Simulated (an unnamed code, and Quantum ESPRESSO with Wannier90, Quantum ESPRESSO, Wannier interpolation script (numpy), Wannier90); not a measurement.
# Do two codes agree on the Hall response of AlFe3?

The same cell of AlFe3 goes through two programs. Which numbers are robust?

Main program and level: unnamed code, and Quantum ESPRESSO with Wannier90; PBE, plane waves, spinors with spin–orbit coupling; Wannier interpolation.

Most raw output is cut from this account.

## (1) The starting structure

It takes space group Fm-3m (No. 225, cubic). The conventional cell has a = 5.774 Å, b = 5.774 Å, c = 5.774 Å, α = 90.00°, β = 90.00°, γ = 90.00°. Nearest to Al lie 8 Fe at 2.50 Å. Fe has 8 Fe at 2.50 Å nearest. Nearest to Fe lie 4 Al at 2.50 Å and 4 Fe at 2.50 Å. Farther neighbours are not listed.

The cell is taken from the Materials Project. The cell comes from a database of computed structures and need not be a phase that has been made.

## (2) Self-consistent run, the unnamed code

Without spin–orbit coupling the anomalous Hall conductivity of a collinear magnet vanishes, so the run uses two-component states. It also sets the energy scale for the windows of the Wannier step. With the coupling on, the direction of the moments lowers the symmetry and decides which components may be finite. A path through the zone is solved too, as a test for the model.

Starting order: parallel moments, majority spin along (0.00, 0.00, 1.00).

The input, input.yaml:

```yaml
crystal:
  lattice:
    - [0.0, 2.8871421494, 2.8871421494]
    - [2.8871421494, 0.0, 2.8871421494]
    - [2.8871421494, 2.8871421494, 0.0]
  atoms:
    - { symbol: Al, position: [0.0, 0.0, 0.0] }
    - { symbol: Fe, position: [0.5, 0.5, 0.5], spin: 2.8, spin_axis: [0.0, 0.0, 1.0] }
    - { symbol: Fe, position: [0.25, 0.25, 0.25], spin: 2.8, spin_axis: [0.0, 0.0, 1.0] }
    - { symbol: Fe, position: [0.75, 0.75, 0.75], spin: 2.8, spin_axis: [0.0, 0.0, 1.0] }
kpoints:
  mp_grid: { grid: [5, 5, 5] }
  band_path:
    path:
      - [0.0, 0.0, 0.0]
      - [0.5, 0.0, 0.5]
      - [0.625, 0.25, 0.625]
      - [0.375, 0.375, 0.75]
      - [0.0, 0.0, 0.0]
      - [0.5, 0.5, 0.5]
    npoints: 15
scf:
  occupations: { method: fermi_dirac, width: 0.05 }
  n_extra_bands: 37
  max_iter: 120
hamiltonian:
  xc: pbe
  pseudopotentials: { kind: nc_fr }
magnetization:
  noncollinear: true
  spin_orbit: true
basis:
  ecutwfc: 860.0
output:
  write_bands: true
  eigenvalues: true
checkpoint:
  write: ck
```

On the command line:

```sh
> dft run input.yaml --threads 16 --pin off --max-ram 30720MiB --backend cpu --events-out ev --progress --plain --runs-dir out
```

Wall time 9.1 s (16 threads of Intel Xeon 6975P-C (Granite Rapids), shared host); peak memory 2.7 GiB; 2 min of CPU time.

This step gave:

```yaml
fermi_energy: 15.82 eV
magnetization: 6.262 μB
```

The run ends ferromagnetic, in the typed pattern.

The cutoff lies under the one recommended for these potentials, to save time; total energies need not be converged at it.

## (3) The Wannier set

The dense sums are done on a tight-binding model made from this coarse mesh. The frozen window covers the Fermi energy, where the model has to be best; the outer window reaches high to give the trial orbitals states to project on.

Trial orbitals: Al 3s, Al 3p, Fe 4s, Fe 4p and Fe 3d (62 spinor functions). The windows are counted from the Fermi energy of the run before: outer to 47.4 eV above it, frozen to 2.0 eV.

input.yaml, the sections that differ from step 2:

```yaml
kpoints:
  mp_grid: { grid: [5, 5, 5] }
checkpoint:
  read: ck
  post_process_only: true
output:
  wannier:
    kmesh: [4, 4, 4]
    projections:
      - { species: Al, l: s, shell: 3 }
      - { species: Al, l: p, shell: 3 }
      - { species: Fe, l: s, shell: 4 }
      - { species: Fe, l: p, shell: 4 }
      - { species: Fe, l: d, shell: 3 }
    seedname: w
    disentanglement:
      window: [6.06, 63.2]
      frozen_window: [6.06, 17.82]
      conv_tol: 1.0e-07
      mix: 0.5
    minimise: true
    conv_tol: 1.0e-05
    max_iter: 1500
    write_tb: true
    ahc: { kmesh: [16, 16, 16], sigma_tolerance_s_per_cm: 25.0 }
# crystal, scf, hamiltonian, magnetization, basis: as in step 2
```

Elapsed: 51 s, on 16 threads; peak memory 5.6 GiB.

Numbers from this step:

```yaml
gauge_invariant_spread: 36.27 Å²
total_spread: 44.81 Å²
line_searches_of_the_spread: 62
subspace_iterations: 297
mean_miss_of_frozen_states_between_mesh_points: 0.01112 eV
```

The run warns that some states missed the solver's threshold; the test on the path below shows whether that reached the model.

## (4) Sums over the zone

The Berry curvature peaks sharply where spin–orbit coupling splits states near the Fermi energy, so the sum is repeated on finer meshes, and a temperature smooths the occupation step.

A script picks the subspace from the projections, lowers the spread by a short descent, and takes spin and orbital operators from the orthonormalised projections. Pairs of states closer than 0.02 eV are damped in the spin and orbital sums (the key broadening serves the optics alone). Meshes are rounded to multiples of the Wannier mesh, and the results are averaged over the point group, which imposes its zeros and equalities. The tops of the windows are set anew from the energies on the Wannier mesh. Vectors are given as (σ_yz, σ_zx, σ_xy). The axis is that of the majority spin, which the programs print as a positive magnetization (up less down electrons); the magnetic moment of electrons points against their spin, so papers that count along it give the other sign.

The input, berry.in:

```
seed = w
model = projections
fermi_energy = 15.82061
temperature = 300
threads = 16
electrons = 27
moments = 0.000 0.000 -0.064  -0.000 -0.000 2.350  0.000 -0.000 1.974  0.000 0.000 1.974
meshes = 28 28 28  64 64 64  96 96 96
reduce_mesh = true
outer_window = 6.06 63.18
frozen_window = 6.06 17.82
subspace_iterations = 15
spread_steps = 150
start = atomic
broadening = 0.05
plane = -0.0 -0.5 -0.5  0 1 0  0 0 1
plane_points = 61
node_window = 0.2
node_mesh = 10
tight_binding_limit = true
bands_file = bands.tsv
path = 0 0 0  0.5 0 0.5  0.625 0.25 0.625  0.375 0.375 0.75  0 0 0  0.5 0.5 0.5
check_window = 1.5
```

On the command line:

```sh
> python berry.py berry.in
```

The job ended after 2.4 min (16 threads; peak memory 1.1 GiB).

Counting electrons on the dense mesh moves the Fermi energy by -24 meV from the typed one; the mesh and smearing of the self-consistent run and the miss of the model all enter. All sums of the script use the moved value.

The model follows the run's bands within 1.5 eV of the Fermi energy to 11 meV r.m.s. and 87 meV at worst, inside the 50 and 400 meV that were set as limits.

On the meshes from coarse to fine the Hall conductivity along the spin axis at 300 K reads -499, -513 and -494 S/cm. The last step changes it by about 4 %.

On the meshes from coarse to fine the spin Hall component z:xy at 300 K reads -151, -150 and -151 (hbar/e) S/cm. The last step changes it by under 1 %, so at the Fermi energy the sum has settled for this model.

T = 300 K, mesh [96, 96, 96]. The anomalous Hall conductivity, xy by shift of the Fermi energy, zero at the neutral filling:

shift of the Fermi energy (eV), anomalous Hall conductivity, xy (S/cm) and a bar from the least value:
```
    -1.50       -322 ######################
    -1.35         70 ##############################
    -1.20        -73 ###########################
    -1.05       -246 ########################
    -0.95        -73 ###########################
    -0.80       -496 ##################
    -0.65       -908 ##########
    -0.50      -1395 
    -0.35       -832 ############
    -0.20       -390 #####################
    -0.05       -822 ############
     0.00       -494 ##################
     0.05       -268 #######################
     0.20        -92 ###########################
     0.35       -144 ##########################
     0.50       -183 #########################
     0.65       -146 ##########################
     0.80        -91 ###########################
     0.95        -97 ###########################
     1.05       -106 ##########################
     1.20       -242 ########################
     1.35       -501 ##################
     1.50       -324 ######################
```

T = 300 K, mesh [96, 96, 96]. The spin Hall conductivity, z:xy by shift of the Fermi energy, zero at the neutral filling:

| shift of the Fermi energy (eV) | spin Hall conductivity, z:xy ((hbar/e) S/cm) |
| --- | --- |
| -1.50 | -4.3 |
| -1.35 | 11.5 |
| -1.20 | -120 |
| -1.05 | 16.7 |
| -0.95 | -39.8 |
| -0.80 | 83.8 |
| -0.65 | 228 |
| -0.50 | 282 |
| -0.35 | -188 |
| -0.20 | -88.1 |
| -0.05 | -275 |
| 0.00 | -151 |
| 0.05 | -73.8 |
| 0.20 | -19.1 |
| 0.35 | -7.2 |
| 0.50 | -8.5 |
| 0.65 | 49.4 |
| 0.80 | 70 |
| 0.95 | 45.1 |
| 1.05 | 62 |
| 1.20 | 94.2 |
| 1.35 | 190 |
| 1.50 | 276 |

## (5) SCF on spinors, Quantum ESPRESSO

The second program starts from the same cell and the same pattern of moments (typed as fractions of the valence charge, somewhat larger).

Starting order: parallel moments, majority spin along (0.00, 0.00, 1.00).

The input, scf.in:

```
&control
  calculation = 'scf', prefix = 'w', outdir = './tmp', pseudo_dir = './pseudo'
/
&system
  ibrav = 0, nat = 4, ntyp = 2
  ecutwfc = 77
  occupations = 'smearing', smearing = 'fd', degauss = 0.003675
  nbnd = 89
  noncolin = .true., lspinorb = .true.
  starting_magnetization(2) = 0.262, angle1(2) = 0.0000, angle2(2) = 0.0000
/
&electrons
  conv_thr = 1e-09, mixing_beta = 0.4, mixing_mode = 'plain', electron_maxstep = 100
/
CELL_PARAMETERS angstrom
 0.00000000 2.88714215 2.88714215
 2.88714215 0.00000000 2.88714215
 2.88714215 2.88714215 0.00000000
ATOMIC_SPECIES
 Al 1.0 Al.upf
 Fe 1.0 Fe.upf
ATOMIC_POSITIONS crystal
 Al 0.00000000 0.00000000 0.00000000
 Fe 0.50000000 0.50000000 0.50000000
 Fe 0.25000000 0.25000000 0.25000000
 Fe 0.75000000 0.75000000 0.75000000
K_POINTS automatic
 6 6 6 0 0 0
```

On the command line:

```sh
> OMP_NUM_THREADS=1 mpirun -n 16 pw.x -nk 8 -in scf.in > scf.out
```

Read from the output:

* Fermi energy: 15.84 eV
* magnetization: 0, 0, 6.42 μB
* absolute magnetization: 7.18 μB

The run ends ferromagnetic, in the typed pattern.

## (6) Non-self-consistent run

This interface needs every point of a uniform mesh, without symmetry, and many empty states for the outer window.

The input, nscf.in:

```
&control
  calculation = 'nscf', prefix = 'w', outdir = './tmp', pseudo_dir = './pseudo', verbosity = 'low'
/
&system
  ibrav = 0, nat = 4, ntyp = 2
  ecutwfc = 77
  occupations = 'smearing', smearing = 'fd', degauss = 0.003675
  nbnd = 150
  noncolin = .true., lspinorb = .true.
  starting_magnetization(2) = 0.262, angle1(2) = 0.0000, angle2(2) = 0.0000
  nosym = .true., noinv = .true.
/
&electrons
  conv_thr = 1e-09, mixing_beta = 0.4, mixing_mode = 'plain', electron_maxstep = 100, diago_full_acc = .true.
/
CELL_PARAMETERS angstrom
 0.00000000 2.88714215 2.88714215
 2.88714215 0.00000000 2.88714215
 2.88714215 2.88714215 0.00000000
ATOMIC_SPECIES
 Al 1.0 Al.upf
 Fe 1.0 Fe.upf
ATOMIC_POSITIONS crystal
 Al 0.00000000 0.00000000 0.00000000
 Fe 0.50000000 0.50000000 0.50000000
 Fe 0.25000000 0.25000000 0.25000000
 Fe 0.75000000 0.75000000 0.75000000
K_POINTS crystal
64
 0.0000000000 0.0000000000 0.0000000000 0.01562500
 0.0000000000 0.0000000000 0.2500000000 0.01562500
 0.0000000000 0.0000000000 0.5000000000 0.01562500
 ... (the rest of the uniform mesh)
```

On the command line:

```sh
> OMP_NUM_THREADS=1 mpirun -n 16 pw.x -nk 8 -in nscf.in > nscf.out
```

## (7) The interface to Wannier90

Overlaps between neighbouring points give spreads and the position operator; the spin matrices serve the spin current.

The input, pw2wan.in:

```
&inputpp
  outdir = './tmp', prefix = 'w', seedname = 'w'
  write_mmn = .true., write_amn = .true., write_spn = .true., spn_formatted = .true.
/
```

On the command line:

```sh
> OMP_NUM_THREADS=1 mpirun -n 16 pw2wannier90.x -in pw2wan.in > pw2wannier90.out
```

## (8) Wannier90

The subspace is chosen for smoothness across the zone with the frozen states kept; with no localisation steps the functions are the projections of the trial orbitals on that subspace.

The input, w.win:

```
num_wann = 62
num_bands = 126
exclude_bands = 1-24
dis_win_max = 59.04
dis_froz_max = 18.84
dis_num_iter = 40
dis_conv_tol = 1e-7
dis_mix_ratio = 0.8
num_iter = 0
conv_tol = 1e-6
conv_window = 4
num_print_cycles = 50
guiding_centres = true
spinors = true
spn_formatted = true
write_u_matrices = true
begin projections
f=0.000000,0.000000,0.000000:s;p
f=0.500000,0.500000,0.500000:s;p;d
f=0.250000,0.250000,0.250000:s;p;d
f=0.750000,0.750000,0.750000:s;p;d
end projections
begin unit_cell_cart
ang
 0.00000000 2.88714215 2.88714215
 2.88714215 0.00000000 2.88714215
 2.88714215 2.88714215 0.00000000
end unit_cell_cart
begin atoms_frac
Al 0.00000000 0.00000000 0.00000000
Fe 0.50000000 0.50000000 0.50000000
Fe 0.25000000 0.25000000 0.25000000
Fe 0.75000000 0.75000000 0.75000000
end atoms_frac
mp_grid = 4 4 4
begin kpoints
 0.0000000000 0.0000000000 0.0000000000
 0.0000000000 0.0000000000 0.2500000000
 0.0000000000 0.0000000000 0.5000000000
 ... (the rest of the uniform mesh)
end kpoints
```

On the command line:

```sh
> OMP_NUM_THREADS=1 mpirun -n 16 wannier90.x w > wannier90.out
```

Wannier90's subspace iteration was stopped at its cap, which is common practice; the check of the interpolation is the first test of the model.

Numbers from this step:

```yaml
gauge_invariant_spread: 38.83 Å²
diagonal_spread: 7.49e-4 Å²
off_diagonal_spread: 31.46 Å²
total_spread: 70.29 Å²
```

Interpolated by postw90 (geninterp) along a path through the zone, the model misses the run's bands near the Fermi energy by 12 meV r.m.s. (104 meV at most).

## (9) Sums over the zone

The same sums are made on Wannier90's model.

A script takes Wannier90's subspace and gauge as they are, with no iterations of its own, and reads the exact spin matrices. Pairs of states closer than 0.02 eV are damped in the spin and orbital sums (the key broadening serves the optics alone). Meshes are rounded to multiples of the Wannier mesh, and the results are averaged over the point group, which imposes its zeros and equalities. Vectors are given as (σ_yz, σ_zx, σ_xy). The axis is that of the majority spin, which the programs print as a positive magnetization (up less down electrons); the magnetic moment of electrons points against their spin, so papers that count along it give the other sign.

The input, berry.in:

```
seed = w
model = wannier90
reduce_mesh = true
fermi_energy = 15.84452
temperature = 300
threads = 16
electrons = 27
moments = 0.000 0.000 -0.098  0.000 0.000 2.469  -0.000 -0.000 2.144  -0.000 -0.000 2.144
meshes = 28 28 28  64 64 64  96 96 96
outer_window = 6.01 59.04
frozen_window = 6.01 18.84
broadening = 0.2
plane = -0.0 -0.5 -0.5  0 1 0  0 0 1
plane_points = 61
node_window = 0.2
node_mesh = 10
```

On the command line:

```sh
> python berry.py berry.in
```

Run time: 2.1 min. Hardware: 16 threads; peak memory 0.99 GiB; 22 min of CPU time.

Counting electrons on the dense mesh moves the Fermi energy by -29 meV from the typed one; the mesh and smearing of the self-consistent run and the miss of the model all enter. All sums of the script use the moved value.

The model follows the run's bands within 1.5 eV of the Fermi energy to 12 meV r.m.s. and 104 meV at worst, inside the 50 and 400 meV that were set as limits.

On the meshes from coarse to fine the Hall conductivity along the spin axis at 300 K reads -620, -572 and -651 S/cm. The last step changes it by about 12 %, so the sum is not converged.

On the meshes from coarse to fine the spin Hall component z:xy at 300 K reads -175, -179 and -179 (hbar/e) S/cm. The last step changes it by under 1 %, so at the Fermi energy the sum has settled for this model.

## (10) Side by side

Potentials: norm-conserving in the unnamed code, norm-conserving in Quantum ESPRESSO (the same PseudoDojo files). Cutoffs 860 and 1047.6 eV, self-consistent meshes 5×5×5 and 6×6×6, smearing 0.05 and 0.05 eV.

| quantity | unnamed code | Quantum ESPRESSO |
| --- | --- | --- |
| Hall conductivity along the spin axis (S/cm) | -494 | -651 |
| Nernst conductivity along the spin axis (A/(m K)) | -4.1 | -3.52 |
| spin Hall conductivity ((hbar/e) S/cm) | -151 | -179 |
| miss along the path near the Fermi energy, r.m.s. (eV) | 0.01130 | 0.012 |

The runs together. Table of anomalous Hall conductivity by shift of the Fermi energy, zero at the neutral filling:

| shift of the Fermi energy (eV) | unnamed code (S/cm) | Quantum ESPRESSO (S/cm) |
| --- | --- | --- |
| -1.50 | -322 | -416 |
| -1.40 | -334 | -274 |
| -1.35 | 69.7 | 225 |
| -1.25 | 225 | -84.5 |
| -1.20 | -72.6 | -267 |
| -1.10 | -456 | -430 |
| -1.00 | -50.8 | -18.8 |
| -0.95 | -73.1 | -92.4 |
| -0.85 | -240 | -376 |
| -0.75 | -768 | -769 |
| -0.70 | -784 | -888 |
| -0.60 | -1169 | -1378 |
| -0.55 | -1426 | -1339 |
| -0.45 | -1122 | -891 |
| -0.35 | -832 | -810 |
| -0.30 | -663 | -662 |
| -0.20 | -390 | -395 |
| -0.10 | -956 | -936 |
| -0.05 | -822 | -870 |
| 0.00 | -494 | -651 |
| 0.05 | -268 | -378 |
| 0.10 | -176 | -187 |
| 0.20 | -92.2 | -61.6 |
| 0.30 | -99.9 | -50.1 |
| 0.35 | -144 | -62.7 |
| 0.45 | -163 | -119 |
| 0.55 | -201 | -189 |
| 0.60 | -180 | -205 |
| 0.70 | -143 | -156 |
| 0.75 | -146 | -143 |
| 0.85 | -73.1 | -85.8 |
| 0.95 | -97.1 | -88.2 |
| 1.00 | -95.6 | -95 |
| 1.10 | -142 | -105 |
| 1.20 | -242 | -204 |
| 1.25 | -345 | -301 |
| 1.35 | -501 | -300 |
| 1.40 | -364 | -238 |
| 1.50 | -324 | -424 |

## (11) What came out

| Item | Value |
| --- | --- |
| Hall conductivity along the spin axis, the unnamed code | -494 S/cm |
| Hall conductivity along the spin axis, Quantum ESPRESSO | -651 S/cm |
| spin Hall conductivity, the unnamed code | -151 (hbar/e) S/cm |
| spin Hall conductivity, Quantum ESPRESSO | -179 (hbar/e) S/cm |

What this shows: The Hall conductivities, -494 and -651, differ by 24 % of the larger, more than the last mesh step of either sum. The cause can lie in the models or in the self-consistent states themselves; these runs don't tell which. The spin Hall conductivities, -151 and -179, differ by 16 % of the larger, more than the last mesh step of either sum. The cause can lie in the models or in the self-consistent states themselves; these runs don't tell which. A shift of the Fermi energy by ±0.1 eV moves the largest component of the unnamed-code model between -956 and -176 S/cm, so doping, disorder or another functional can change it much. Leaving out the off-diagonal position elements (the tight-binding limit) moves the Hall vector by 0.42 %. The Nernst value follows the slope of the Hall curve: the Mott formula on that slope gives -4.1 A/(m K) against -4.1 from the full integral. In doubt for Quantum ESPRESSO: the Hall value (not converged in the mesh). Over the scan the two curves (xy) lie furthest apart at a shift of -0.50 eV (-1395 against -1032), which is 25 % of the larger curve's peak. Both models are summed by one script on like meshes, so this tests the states and the Wannier functions, not the sum. The spin operators differ too: projected for the unnamed code, exact for Quantum ESPRESSO. postw90, at 0 K, on coarse meshes and at the typed Fermi energy (+29 meV from the one used above), gives a Hall vector of (-2, -2, -251) S/cm on 24×24×24 and a spin Hall component z:xy of -114 on 28×28×28; sums at 0 K on such meshes scatter widely, and this one lies far from the dense value. The self-consistent runs give net moments of 6.26 and 6.42 μB a cell. In the results only the spin Hall component with the spin along the moments is given; where spin–orbit splittings are small, it also hangs on the damping of close pairs (0.02 eV here). Only the intrinsic part is computed; wherever there are carriers, scattering adds side-jump and skew parts of either sign. The typed magnetic state was kept; it was not shown to be the lowest, and a real sample may order otherwise. The cell comes from a database of computed structures and need not be a phase that has been made.

[Logs and program files are shortened in this print: banners, set-up blocks, solver, clock and traceback lines can be left out without a mark of their own.]

[Logs are printed without paths, hosts, clocks, repeated set-up lines and the standing remarks that a program may print on its own settings, such as how far it seeks lower states.]

[Hosts, paths, dates, database ids (printed as entryN), source tags and the programs' standing remarks are cut or masked in the printed files.]

[Where a cell is said to come from a database of computed structures, the database is the Materials Project.]

[Lattice constants of own cells that a recipe calls measured were typed without a cited source.]

[This study's Quantum ESPRESSO runs used version 7.5.]
